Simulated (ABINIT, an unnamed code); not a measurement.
**KCl (Pm-3m): G0W0 on several meshes in ABINIT**

Wanted: mesh dependence and cost of G0W0 for KCl (Pm-3m).

Calculated with ABINIT 10.8.3; LDA and many-body steps on it, plane waves.

This is a report of a sequence of runs, with most program output left out.

### Step 1. Starting point

The structure is cubic, space group Pm-3m (No. 221). The conventional cell has a = 3.839 Å, b = 3.839 Å, c = 3.839 Å, α = 90.00°, β = 90.00°, γ = 90.00°. Nearest to K lie 8 Cl at 3.32 Å. Nearest to Cl lie 8 K at 3.32 Å. Farther neighbours and most contacts between anions are not listed.

The cell and positions are those that the Materials Project relaxed with its own functionals (PBE, PBE+U or r2SCAN), kept fixed. This is not the form that KCl usually takes at ambient conditions.

### Step 2. Empty states on the mesh, 4×4×4 mesh, 184 bands

This step: ABINIT 10.8.3; DFT, LDA, plane waves, norm-conserving pseudopotentials.

The sums over transitions need many empty states on a uniform mesh; this step solves for them.

The input, run.abi:

```
acell 3*1.0 Angstrom
rprim 
  3.839196000000 0.000000000000 0.000000000000
  0.000000000000 3.839196000000 0.000000000000
  0.000000000000 0.000000000000 3.839196000000
ntypat 2
znucl 19 17
natom 2
typat 1 2
xred 
  0.000000000000 0.000000000000 0.000000000000
  0.500000000000 0.500000000000 0.500000000000
pp_dirpath "pseudos"
pseudos "K.upf, Cl.upf"
ecut 32
ngkpt 4 4 4
nshiftk 1
shiftk 0 0 0
kptopt 1
chksymbreak 0
irdden 1
istwfk *1
nband 184
prtvol 0
optdriver 6
gwr_task "HDIAGO"
paral_kgb 0
occopt 1
indata_prefix "in"
outdata_prefix "out"
tmpdata_prefix "tmp"
```

Started as:

```sh
> OMP_NUM_THREADS=1 mpirun -n 4 abinit run.abi > log
```

Elapsed: 80 s, on 4 MPI ranks of Arm Neoverse V1, shared host; peak memory 2.6 GiB; 5.3 min of CPU time.

Numbers from this step:

```yaml
gap: 4.364 eV
k_of_the_valence_top: 0.5, 0.5, 0
k_of_the_conduction_bottom: 0, 0, 0
least_direct_gap: 4.575 eV
k_points_computed: 10
lowest_point_of_the_top_converged_band_above_the_valence_top: 109.9681 eV
```

On this mesh the gap is 4.364 eV.

The density comes from a self-consistent run that is not shown.

### Step 3. Screening, 4×4×4 mesh, 76 bands, screening to 141.5 eV

The RPA dielectric matrix is built and inverted for each q.

This step: RPA screening on LDA, plane waves, norm-conserving pseudopotentials.

run.abi: that of step 2 with these lines changed.

```diff
@@ -20,10 +20,11 @@
 chksymbreak 0
-irdden 1
 istwfk *1
-nband 184
-prtvol 0
-optdriver 6
-gwr_task "HDIAGO"
-paral_kgb 0
 occopt 1
+irdwfk 1
+optdriver 3
+nband 76
+ecuteps 5.2
+inclvkb 2
+awtr 1
+symchi 1
 indata_prefix "in"
```

It took 14 s on 4 MPI ranks; peak memory 0.61 GiB; 55 s of CPU time.

This step gave:

| Property | Result |
| --- | --- |
| ε∞ with local fields, on this mesh, along the program's q direction | 2.533 |
| the same without local fields | 2.983 |
| plasma frequency | 19.75 eV |
| plane waves in the screening matrix | 203 |

Local fields lower ε∞ by 15 %. On a Γ-centred mesh this coarse the value itself is usually too large, while a short band sum pulls it down.

### Step 4. 4×4×4

The self-energy is evaluated for the states that the input lists, and the levels follow from it, in one-shot runs by the linearised quasiparticle equation.

This step: G0W0 on LDA, plane waves, norm-conserving pseudopotentials.

run.abi: that of step 3 with these lines changed.

```diff
@@ -23,8 +23,17 @@
 irdwfk 1
-optdriver 3
+optdriver 4
 nband 76
+gwcalctyp 0
+ecutsigx 32
+symsigma 1
+nkptgw 2
+kptgw 
+  0.5000000000 0.5000000000 0.0000000000
+  0.0000000000 0.0000000000 0.0000000000
+bdgw 
+  6 10
+  6 11
 ecuteps 5.2
-inclvkb 2
-awtr 1
-symchi 1
+irdscr 1
+ppmodel 1
 indata_prefix "in"
```

Run time: 8.5 s. Hardware: 4 MPI ranks; peak memory 0.65 GiB; 34 s of CPU time.

Numbers from this step:

| Property | Result |
| --- | --- |
| G0W0 gap on the points computed | 7.406 eV |
| starting gap on the mesh | 4.364 eV |
| k of the valence top | 0.5, 0.5, 0 |
| k of the conduction bottom | 0, 0, 0 |
| Z at the valence top | 0.801 |
| Z at the conduction bottom | 0.86 |
| least direct G0W0 gap on the computed points | 7.637 eV |

The gap on the mesh goes from 4.36 eV to 7.41 eV, a correction of +3.04 eV.

### Step 5. Empty states on the mesh, 2×2×2 mesh, 82 bands

This step: DFT, LDA, plane waves, norm-conserving pseudopotentials.

run.abi: that of step 4 with these lines changed.

```diff
@@ -15,3 +15,3 @@
 ecut 32
-ngkpt 4 4 4
+ngkpt 2 2 2
 nshiftk 1
@@ -20,20 +20,10 @@
 chksymbreak 0
+iscf -2
+irdden 1
 istwfk *1
-occopt 1
-irdwfk 1
-optdriver 4
-nband 76
-gwcalctyp 0
-ecutsigx 32
-symsigma 1
-nkptgw 2
-kptgw 
-  0.5000000000 0.5000000000 0.0000000000
-  0.0000000000 0.0000000000 0.0000000000
-bdgw 
-  6 10
-  6 11
-ecuteps 5.2
-irdscr 1
-ppmodel 1
+nband 82
+nbdbuf 6
+tolwfr 1e-09
+nstep 60
+prtvol 0
 indata_prefix "in"
```

Run time: 11 s. Hardware: 4 MPI ranks; peak memory 0.27 GiB; 42 s of CPU time.

This step gave:

```yaml
gap: 4.364 eV
k_of_the_valence_top: 0.5, 0.5, 0
k_of_the_conduction_bottom: 0, 0, 0
least_direct_gap: 4.575 eV
k_points_computed: 4
lowest_point_of_the_top_converged_band_above_the_valence_top: 57.4914 eV
```

On this mesh the gap is 4.364 eV.

### Step 6. Screening, 2×2×2 mesh, 76 bands, screening to 141.5 eV

This step: RPA screening on LDA, plane waves, norm-conserving pseudopotentials.

run.abi: that of step 5 with these lines changed.

```diff
@@ -20,10 +20,11 @@
 chksymbreak 0
-iscf -2
-irdden 1
 istwfk *1
-nband 82
-nbdbuf 6
-tolwfr 1e-09
-nstep 60
-prtvol 0
+occopt 1
+irdwfk 1
+optdriver 3
+nband 76
+ecuteps 5.2
+inclvkb 2
+awtr 1
+symchi 1
 indata_prefix "in"
```

It took 3.5 s on 4 MPI ranks; peak memory 0.42 GiB; 14 s of CPU time.

Numbers from this step:

| Quantity | Value |
| --- | --- |
| ε∞ with local fields, on this mesh, along the program's q direction | 3.083 |
| the same without local fields | 3.582 |
| plasma frequency | 19.75 eV |
| plane waves in the screening matrix | 203 |

### Step 7. 2×2×2

This step: G0W0 on LDA, plane waves, norm-conserving pseudopotentials.

run.abi: that of step 6 with these lines changed.

```diff
@@ -23,8 +23,17 @@
 irdwfk 1
-optdriver 3
+optdriver 4
 nband 76
+gwcalctyp 0
+ecutsigx 32
+symsigma 1
+nkptgw 2
+kptgw 
+  0.5000000000 0.5000000000 0.0000000000
+  0.0000000000 0.0000000000 0.0000000000
+bdgw 
+  6 10
+  6 11
 ecuteps 5.2
-inclvkb 2
-awtr 1
-symchi 1
+irdscr 1
+ppmodel 1
 indata_prefix "in"
```

It took 4.6 s on 4 MPI ranks; peak memory 0.47 GiB.

This step gave:

- G0W0 gap on the points computed: 7.244 eV
- starting gap on the mesh: 4.364 eV
- k of the valence top: 0.5, 0.5, 0
- k of the conduction bottom: 0, 0, 0
- Z at the valence top: 0.799
- Z at the conduction bottom: 0.852
- least direct G0W0 gap on the computed points: 7.464 eV

Against G0W0 in ABINIT (4×4×4 mesh, 76 bands, screening to 141.5 eV, Godby-Needs plasmon pole), the gap moves by −0.162 eV.

### Step 8. Side by side

Times are wall times on 4 MPI ranks of Arm Neoverse V1, shared host, good to a factor of about two. A run's time includes the screening step that it read.

```csv
run,mesh,bands,screening cutoff (eV),DFT gap (eV),gap on the mesh (eV),direct (eV),ε∞ used,time
4×4×4,4×4×4,76,141.5,4.364,7.406,7.637,2.53,22 s
2×2×2,2×2×2,76,141.5,4.364,7.244,7.464,3.08,8.1 s
```

### Step 9. Results

```json
{
 "4×4×4": "7.406 eV",
 "2×2×2": "7.244 eV",
 "known limits": "not at the basis limit; coarse k mesh"
}
```

In words: 2×2×2: −0.162 eV against 4×4×4. Bands and cutoff are finite, so the gap is not at the basis limit. The miss can reach some tenths of an eV and take either sign; the mesh is an error of its own. In the G0W0 runs levels were corrected at 2 k points alone, so a gap called «on the mesh» is the least over those, and an edge elsewhere would be missed. The 4×4×4 mesh is coarse for this cell, which bears on the long-range parts of exchange and screening.

[Paths, hosts, dates, memory and timing lines, banners, echoed tables and standing remarks are left out of the program output.]

[Logs are printed without paths, hosts, clocks, repeated set-up lines and the standing remarks that a program may print on its own settings, such as how far it seeks lower states.]

[Runs of the session that timed out or met a known fault of the program may be left out.]

[Hosts, paths, dates, database ids (printed as entryN), source tags and the programs' standing remarks are cut or masked in the printed files.]

[G0W0 gaps are taken among the corrected bands and points alone; a level outside them can change the order at an edge.]

[Where the unnamed code stands beside ABINIT at settings called matched, ABINIT's density can come from a denser mesh and the files from another edition; pairs whose starting gaps differed by over 0.03 eV were left out, so agreement reads better than it is.]
